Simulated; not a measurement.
**LiTaO3 (R3c): the HSE06 gap against the k mesh of the hybrid**

Aim: see how gap, energy and time of LiTaO3 (R3c) follow the k mesh of the hybrid.

Main program and level: unnamed code; DFT, HSE06, plane waves, PAW.

**1. The starting structure**

It takes space group R3c (No. 161, trigonal). The conventional cell has a = 5.154 Å, b = 5.154 Å, c = 13.783 Å, α = 90.00°, β = 90.00°, γ = 120.00°. Li has 6 O at 2.04 to 2.31 Å nearest. Nearest to Ta lie 6 O at 1.91 to 2.07 Å. Nearest to O lie 2 Ta at 1.91 to 2.07 Å and 2 Li at 2.04 to 2.31 Å. Farther neighbours and most contacts between anions are not listed.

The cell and positions come from the Crystallography Open Database and are kept as given unless a step says otherwise. Spin-orbit coupling is left out unless a step names it. The default PAW set here is soft_2. Its files were made with PBE.

**2. k mesh of the hybrid: 2×2×2**

input.yaml

```yaml
crystal:
  lattice:
    - [2.577, 1.4878316437, 4.5943333333]
    - [-2.577, 1.4878316437, 4.5943333333]
    - [0.0, -2.9756632874, 4.5943333333]
  atoms:
    - { symbol: Li, position: [0.2808, 0.2808, 0.2808] }
    - { symbol: Li, position: [0.7808, 0.7808, 0.7808] }
    - { symbol: Ta, position: [0.0009, 0.0009, 0.0009] }
    - { symbol: Ta, position: [0.5009, 0.5009, 0.5009] }
    - { symbol: O, position: [0.11927, 0.3637, 0.72643] }
    - { symbol: O, position: [0.72643, 0.11927, 0.3637] }
    - { symbol: O, position: [0.3637, 0.72643, 0.11927] }
    - { symbol: O, position: [0.22643, 0.8637, 0.61927] }
    - { symbol: O, position: [0.8637, 0.61927, 0.22643] }
    - { symbol: O, position: [0.61927, 0.22643, 0.8637] }
kpoints:
  mp_grid: { grid: [2, 2, 2] }
  band_path:
    path:
      - [0.0, 0.0, 0.0]
      - [-0.5, -0.5, -0.5]
      - [-0.5, -0.23658182, -0.76341818]
      - [-0.23658182, 0.23658182, -0.5]
      - [0.0, 0.0, -0.5]
      - [0.0, 0.36829091, -0.36829091]
      - [-0.36829091, 0.0, -0.63170909]
      - [-0.5, 0.0, -0.5]
      - [-0.15, -0.15, -0.15]
    npoints: 1
hamiltonian:
  xc: hse06
scf:
  occupations: { method: fixed }
  n_extra_bands: 7
output:
  eigenvalues: true
  write_density: true
  write_potential: true
  elf: true
  volumetric_format: npy
```

Launch:

```
$ dft run input.yaml --threads 3 --pin off --max-ram 92160MiB --backend cuda --events-out ev --progress --plain --runs-dir out --devices 1 --max-vram 13GiB
```

Numbers of over 12 decimals in the logs are rounded to 6 here.

The log of the run:

```text
scf.n_extra_bands = 7 over 34 filled bands (N_el = 68.0): the run solves 41 bands
exact exchange: scf.exx.singularity resolves to wigner_seitz, which cuts the screened interaction at the faces of the exchange supercell's Wigner-Seitz cell, so that each pair interacts once, at the shortest of its separations (the periodic images that this leaves out come, for a point-like exchange hole, to about 0.008 eV on a filled level). The cut falls within the interaction's reach, and what an exchange supercel [...]
GPUs: using 1 of 1 available (devices: 1).
Engine: dft, x86_64-unknown-linux-gnu
Pseudopotentials: kind: paw
Pseudopotential: Li, paw, valence charge 3, recommended cutoff 420 eV (normal), Li.paw
Pseudopotential: Ta, paw, valence charge 13, recommended cutoff 420 eV (normal), Ta.paw
Pseudopotential: O, paw, valence charge 6, recommended cutoff 420 eV (normal), O.paw
Functional definition: HSE06
  parameter a = 0.25
  parameter omega = 0.11/bohr
  exchange = pbe_x - a*pbe_x_sr(omega) + a*exact_x_sr(omega)
  correlation = pbe_c
davidson cushion auto → on  (no smearing: the cushion is to keep the highest requested band from converging to the state above it; pin scf.eigensolver.cushion to override)
concurrent solve slots: 2 of 3 are kept, ahead of what memory takes: no pass of the eigensolver takes more rounds on 2
device memory: the entry about to start is reckoned to put 1.6 GiB on a device that reports 50.1 GiB free (of which the cap on the GPU budget leaves the run 13.0 GiB)
GPU FFT provider: cuFFT
GPU libraries: cuBLAS 13.8.2, cuFFT 12.4.0, cuSOLVER 12.3.4
Crystal: 10 atoms, lattice volume = 105.692 Å³
Basis set: ecut = 420 eV, 2079 PW (Γ)
Bands: 41, of which v1, the nominal top of the filled ones, is band 34 counted from 1 (33 counted from 0)
Symmetry: 6 space group operations
Space group: R3c (ITA 161), of the structure as read, at distance tolerance 4.7e-5 Å
k-points: 4 of 8
Non-local potential: Li, projectors of the file, l = 0: 3, l = 1: 2, l = 2: 1
Non-local potential: Ta, projectors of the file, l = 0: 3, l = 1: 2, l = 2: 2, l = 3: 1
Non-local potential: O, projectors of the file, l = 0: 2, l = 1: 2, l = 2: 1
PAW form: soft (Blöchl's): semilocal exchange-correlation on the pseudo side does not see the compensation charge
PAW frozen core: Ta, regenerated for the run's functional, and the local potential with it (the file was generated under x = pbe(κ = 0.804, μ = 0.219515), c = pbe(β = 0.066725))
PAW frozen core: O, regenerated for the run's functional, and the local potential with it (the file was generated under x = pbe(κ = 0.804, μ = 0.219515), c = pbe(β = 0.066725))
PAW one-centre angular grid: Li, 110 points (default); XC on 96 Gauss nodes
PAW one-centre angular grid: Ta, 590 points (default); XC on 64 Gauss nodes
PAW one-centre angular grid: O, 110 points (default); XC on 96 Gauss nodes
Initial density: superposition of atomic densities (neutral atoms: chi_scale 0, normalization atom), corrected by the library's trained network
Initial wavefunctions: pseudopotential atomic-orbital guess
GPU buffer pool allocated for 64000 grid points (all kernels)
GPU transforms: local potential and band sums: pruned to the plane-wave sphere, on 40×40×40
Functional: x = pbe(κ = 0.804, μ = 0.219515), c = pbe(β = 0.066725), warm-up for x = pbe(κ = 0.804, μ = 0.219515) + 0.25 (exact − pbe) at short range (hse, ω = 0.207870 Å⁻¹), c = pbe(β = 0.066725); HSE06 as pw.x's `hse` composes it (authors' and Libxc's form: `xc: wpbeh`)
SCF iter   1: F=—  HF=-23690.629183 eV  |F-HF|=—  |Δ(HF+E_count)|=         —  Δρ=5.18e-3  dr2=3.50e-2  ethr=1.77e-3  ⟨swp⟩=6.0  Hψ=737  notcnv=0
preconditioner: auto → none  [insulator: Δε(μ)=4.045 eV  Ē_g=11.488 eV  n_scr=26 (ndim 8)  ℏωp=25.0 eV  f_vac=0.018]
SCF iter   2: F=—  HF=-23690.630156 eV  |F-HF|=—  |Δ(HF+E_count)|=   9.74e-4  Δρ=5.00e-3  dr2=2.47e-2  ethr=5.15e-5  ⟨swp⟩=4.2  Hψ=528  notcnv=0
[...]
preconditioner: auto → none  [insulator: Δε(μ)=5.762 eV  Ē_g=13.773 eV  n_scr=26 (ndim 8)  ℏωp=25.0 eV  f_vac=0.018]
SCF iter   2: F=—  HF=-23690.939210 eV  |F-HF|=—  |Δ(HF+E_count)|=   7.62e-2  Δρ=9.90e-3  dr2=8.53e-2  ethr=3.52e-6  ⟨swp⟩=5.2  Hψ=719  notcnv=0
SCF iter   3: F=—  HF=-23690.921827 eV  |F-HF|=—  |Δ(HF+E_count)|=   1.74e-2  Δρ=2.53e-3  dr2=7.77e-3  ethr=3.52e-6  ⟨swp⟩=4.2  Hψ=619  notcnv=0
SCF iter   4: F=—  HF=-23690.951003 eV  |F-HF|=—  |Δ(HF+E_count)|=   2.92e-2  Δρ=1.92e-3  dr2=4.49e-3  ethr=3.52e-6  ⟨swp⟩=4.0  Hψ=518  notcnv=0
SCF iter   5: F=—  HF=-23690.949716 eV  |F-HF|=—  |Δ(HF+E_count)|=   1.29e-3  Δρ=4.91e-4  dr2=1.53e-4  ethr=3.52e-6  ⟨swp⟩=3.0  Hψ=408  notcnv=0
SCF iter   6: F=-23690.949974 eV  HF=-23690.949983 eV  |F-HF|=9.75e-6  |Δ(HF+E_count)|=   2.68e-4  Δρ=1.46e-4  dr2=1.79e-5  ethr=1.82e-7  ⟨swp⟩=4.0  Hψ=520  notcnv=0
SCF 2 stopped early in 6 iterations: F = -23690.949974 eV  dr2 = 1.79e-5
  greatest PAW one-centre occupation: 0.999 electrons in one spin orbital (limit 2), on the Li atom at site 0 (counted from 0), in its partial waves of l = 0
hybrid outer 1: dexx = +3.291e-2 eV, tail = 7.30e-5 eV
GPU FFT provider: cuFFT
GPU libraries: cuBLAS 13.8.2, cuFFT 12.4.0, cuSOLVER 12.3.4
GPU buffer pool allocated for 64000 grid points (all kernels)
GPU transforms: local potential and band sums: pruned to the plane-wave sphere, on 40×40×40
Exchange kernel: α = 0.2500, screened, ω = 0.2079 Å⁻¹, Wigner–Seitz truncation, v(0) = 890.3089 eV·Å³, q-mesh 2×2×2, nearest image of the exchange supercell L = 10.31 Å, pair-density grid 24×24×24, without the augmentation charges, whose exchange is taken in its separable form by FFT convolution over the k-point mesh (sized by the pseudopotential files, 30×30×32 at the most), smooth part of the exact exchange by density-matrix convolution in up to 795.1 MiB of GPU memory as planned if the GPU has room (build and FFT work areas not counted)
Frozen-core exchange: fock
SCF iter   1: F=—  HF=-23690.949505 eV  |F-HF|=—  |Δ(HF+E_count)|=         —  Δρ=3.83e-5  dr2=7.21e-7  ethr=5.37e-7  ⟨swp⟩=2.8  Hψ=370  notcnv=0
preconditioner: auto → none  [insulator: Δε(μ)=5.428 eV  Ē_g=13.533 eV  n_scr=26 (ndim 8)  ℏωp=25.0 eV  f_vac=0.021]
SCF iter   2: F=—  HF=-23690.949508 eV  |F-HF|=—  |Δ(HF+E_count)|=   2.46e-6  Δρ=2.90e-5  dr2=5.90e-7  ethr=7.43e-10  ⟨swp⟩=5.2  Hψ=683  notcnv=0  defer=1
iter 3 solved again at ethr=4.38e-11 eV; its pass at ethr=7.43e-10 eV (dr2=2.98e-8 eV) is discarded
SCF iter   3: F=-23690.949508 eV  HF=-23690.949508 eV  |F-HF|=1.16e-8  |Δ(HF+E_count)|=   1.87e-7  Δρ=1.01e-5  dr2=3.52e-8  ethr=4.38e-11  ⟨swp⟩=2.2  Hψ=761  notcnv=0
SCF 3 converged in 3 iterations: F = -23690.949508 eV  dr2 = 3.52e-8
[...]
hybrid outer 2: dexx = +1.764e-6 eV, tail = 9.45e-8 eV, Δε = 2.51e-3 eV (about 1.11e-4 eV left of the loop's levels)
device memory: the entry about to start is reckoned to put 0.9 GiB on a device that reports 46.2 GiB free (of which the cap on the GPU budget leaves the run 13.0 GiB)
NSCF: frozen V_eff on 9 k-points
hybrid SCF converged: 2 outer / 9 inner (+3 warm-up), last move |dexx| = 1.76e-6 eV, tail = 9.45e-8 eV
Stability not checked: this state was not tested for a lower state beside it, because the functional holds exact exchange (a hybrid, or Hartree-Fock), whose exchange loop this test does not read (fock_operator; see scf.lower_state_search)
Free energy (F): -23690.949508 eV
Frozen-core exchange: fock
Harris-Foulkes:  -23690.949508 eV  (|F-HF|=1.16e-8)
Internal energy: -23690.949508 eV  (E = F + TS)
E sigma→0 (E₀):  -23690.949508 eV
Fermi energy:    6.567154 eV
--- Per-component energies (eV) ---
  E_band       = -733.034001
  E_kinetic    = 1828.176649
  E_local      = -3980.702068  (includes V_loc(G=0)·N_el)
  E_nonlocal   = 246.990687
  E_hartree    = 1392.267543
  E_xc         = -721.348925
  E_vxc        = -795.968821  (∫ρ·V_xc dr)
  E_exx        = -212.197149  (= α·E_x^exact, valence–valence)
  E_paw        = -17752.860439  (= ΣΔE_a)
  E_vpaw       = -391.684486  (= ΣTr[D̂ρ^β])
  E_aug_tail   = 0.015079  (compensation charges beyond the density's cutoff)
  E_ewald      = -4484.424955
  E_core_change = -6.865931  (= ΣΔE_core)
  E_smearing   = -0.000000  (= −TS)
  E_closure    = -0.000000  (closes the sum)
  Σ components = -23690.949508   (vs F -23690.949508, Δ=0.00e0)
--- Band table (eV) ---
  k-point 0: bands = [... 30 lower, 6.0498, 6.2176, 6.5672, 6.5672, 11.9948, 11.9948, 12.3479, 14.1878, ... 3 higher]
  k-point 1: bands = [... 30 lower, 6.2012, 6.2012, 6.3218, 6.3218, 12.8248, 12.8248, 13.5504, 13.5504, ... 3 higher]
  k-point 2: bands = [... 30 lower, 5.6331, 5.9826, 6.1159, 6.3070, 12.0555, 12.7271, 13.3793, 13.4563, ... 3 higher]
  k-point 3: bands = [... 30 lower, 6.2607, 6.2607, 6.2607, 6.2607, 13.4612, 13.4612, 13.7720, 13.7720, ... 3 higher]
```

Wall time 21 s (1 × NVIDIA H100 80GB HBM3 (shared by 6 runs) with 3 threads of AMD EPYC 7R13 (Zen 3), shared host); peak memory 1.1 GiB; 21 s of CPU time.

The column dr2 measures how far the density is from self-consistency, as an energy; F and HF (Harris–Foulkes) agree once it is small.

This step gave:

| Property | Result |
| --- | --- |
| gap | 5.407 eV |
| valence top at | k = (-0.150, -0.150, -0.150) |
| conduction bottom at | Γ |
| least direct gap | 5.428 eV |
| exact-exchange fraction | 0.25 |

The gap is indirect, with the least direct gap 0.02 eV higher.

**3. k mesh of the hybrid: 4×4×4**

input.yaml, as its differences from that of step 2:

```diff
@@ -17,3 +17,3 @@
 kpoints:
-  mp_grid: { grid: [2, 2, 2] }
+  mp_grid: { grid: [4, 4, 4] }
   band_path:
@@ -37,5 +37 @@
   eigenvalues: true
-  write_density: true
-  write_potential: true
-  elf: true
-  volumetric_format: npy
```

The log of the run:

```text
[...]
GPUs: using 1 of 1 available (devices: 1).
[...]
GPU FFT provider: cuFFT
GPU libraries: cuBLAS 13.8.2, cuFFT 12.4.0, cuSOLVER 12.3.4
Crystal: 10 atoms, lattice volume = 105.692 Å³
Basis set: ecut = 420 eV, 2079 PW (Γ)
Bands: 41, of which v1, the nominal top of the filled ones, is band 34 counted from 1 (33 counted from 0)
[... 1 set-up line as in the run before ...]
[...]
k-points: 13 of 64 (time reversal used)
[...]
Fermi energy:    6.559922 eV
[...]
--- Band table (eV; the first three rows and the last of 13) ---
  k-point 0: bands = [... 30 lower, 6.0423, 6.2149, 6.5599, 6.5599, 11.9934, 11.9934, 12.3469, 14.1934, ... 3 higher]
  k-point 1: bands = [... 30 lower, 6.1349, 6.1979, 6.3775, 6.4946, 12.2718, 12.3235, 12.7529, 14.1094, ... 3 higher]
  k-point 2: bands = [... 30 lower, 6.1943, 6.1943, 6.3135, 6.3135, 12.8293, 12.8293, 13.5555, 13.5555, ... 3 higher]
  k-point 12: bands = [... 30 lower, 6.2519, 6.2519, 6.2519, 6.2519, 13.4647, 13.4647, 13.7784, 13.7784, ... 3 higher]
[key lines of the parts left out:]
Free energy (F): -23691.021076 eV
```

The job ended after 41 s (1 × NVIDIA H100 80GB HBM3 (shared by 6 runs) with 3 threads; peak memory 1.4 GiB).

This step gave:

```yaml
gap: 5.414 eV
valence_top_at: k = (-0.150, -0.150, -0.150)
conduction_bottom_at: Γ
least_direct_gap: 5.433 eV
```

The gap is 5.414 eV, +0.007 eV from the run before at this level.

**4. The series**

Differences are against the last row; a negative gap means that bands overlap, and a run with a band path holds that path's time. Times are wall times on 1 × NVIDIA H100 80GB HBM3 (shared by 6 runs) with 3 threads of AMD EPYC 7R13 (Zen 3), shared host, good to a factor of about two.

```csv
k mesh of the hybrid,gap (eV),direct gap (eV),gap error (eV),energy error (meV/atom),irreducible k,time
2×2×2,5.407,5.428,−0.007,+7.2,4,21 s
4×4×4,5.414,5.433,+0.000,+0.0,13,41 s
```

**5. Summary of results**

| Item | Value |
| --- | --- |
| 2×2×2 | 5.407 eV |
| 4×4×4 | 5.414 eV |

**Reading.** The gap holds to 0.02 eV from 2×2×2 on, the cheapest setting tried. At 2×2×2 the gap is off by −0.007 eV and the energy by +7 meV/atom. The gap is read over the mesh and added points near the edges, so meshes differ mainly through the density and, for a hybrid, the exchange operator.

[Paths, hosts, dates, memory and timing lines, banners, echoed tables and standing remarks are left out of the program output.]

[Logs are printed without paths, hosts, clocks, repeated set-up lines and the standing remarks that a program may print on its own settings, such as how far it seeks lower states.]

[Runs of the session that timed out or met a known fault of the program may be left out.]

[Cells called generated may have been cut or substituted from an entry of the Crystallography Open Database or the Materials Project.]

[Hosts, paths, dates, database ids (printed as entryN), source tags and the programs' standing remarks are cut or masked in the printed files.]
